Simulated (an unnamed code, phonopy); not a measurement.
## Germanium: free energy at 0 K against volume, fitted and tested on a withheld row

System: Germanium, 2 Ge in the cell, space group Fd-3m. From the study “Grüneisen parameters and expansion of Ge (Germanium, Fd-3m)”.

Method: DFT PBEsol, scalar-relativistic, plane waves, PAW (unnamed code). Settings shared by all rows: cutoff 420 eV. This functional closes the gap of a crystal that is a semiconductor, so the runs use smearing; on a Γ-centred mesh partly filled states at the band edge can then soften the optical modes and make the results hang on the k-mesh, which was not tested here. The gap is near zero in part of this series and the runs use smearing, so partly filled states at the band edge can make or hide a soft mode on these k-meshes; denser meshes were not tried.

Computed values, one withheld:

```
volume (Å³/atom)  free energy at 0 K (meV/atom)
          22.169                           6.01
          22.512                           1.98
          22.855                              ?
          23.198                           0.79
          23.541                           3.27
          23.998                           9.39
```

**Question.** Choose a law, fit it, and give the withheld free energy at 0 K (volume = 22.855 Å³/atom).

**Law.** Energy against volume follows the Birch–Murnaghan form, which is a polynomial in the Eulerian strain: second order (which fixes B′ at 4), a parabola in t = (V/23.198)^(−2/3) − 1. In symbols, E = c0 + c1 t + c2 t², with free energy at 0 K in meV/atom.

**Fit.** Least squares on 5 rows gives c0 = 0.78849, c1 = -151.502 and c2 = 10458.2.

```
volume (Å³/atom)           t  computed    fit  computed − fit
          22.169     0.03071      6.01  5.999           0.011
          22.512    0.020213      1.98  1.999          -0.019
          23.198           0      0.79  0.788           0.002
          23.541  -0.0097373      3.27  3.255           0.015
          23.998   -0.022349      9.39  9.398          -0.008
```

The slope vanishes at t = 0.007243, so the minimum lies at V = 23.198 × (1 + t)^(−3/2) = 22.95 Å³/atom. There B = V d²E/dV² = (4/9)(1 + t)² (d²E/dt²) / V = 65.8 GPa.

**Prediction.** At volume = 22.855 Å³/atom, t = 0.0099802, so the law predicts 0.318 meV/atom. The computed value is 0.30 meV/atom, 0.018 below the prediction. The row lies between fitted rows, so this is an interpolation. The miss is 1.5 times the rms residual of the fit, 0.012.

Wall times in the study that this comes from, which may hold more runs than are used here (unnamed code, PBEsol, Ge, 2 atoms, cutoff 420 eV), all on 8 threads of Arm Neoverse V2, shared host:

| run | k-mesh | q-mesh | runs | wall time |
| --- | --- | --- | --- | --- |
| SCF | 6×6×6 | – | 1 | 0.74 s |
| cell relaxation | 14×14×14 | – | 1 | 2.2 s |
| cell relaxation | 16×16×16 | – | 1 | 1.8 s |
| DFPT phonons | 16×16×16 | 4×4×4 | 6 | 3 to 3.2 min each |
| SCF | 16×16×16 | – | 5 | 0.83 to 1.7 s each |

[Logs are printed without paths, hosts, clocks, repeated set-up lines and the standing remarks that a program may print on its own settings, such as how far it seeks lower states.]

[Hosts, paths, dates, database ids (printed as entryN), source tags and the programs' standing remarks are cut or masked in the printed files.]

[A step with changed settings may run another functional than the one named; its input shows which.]
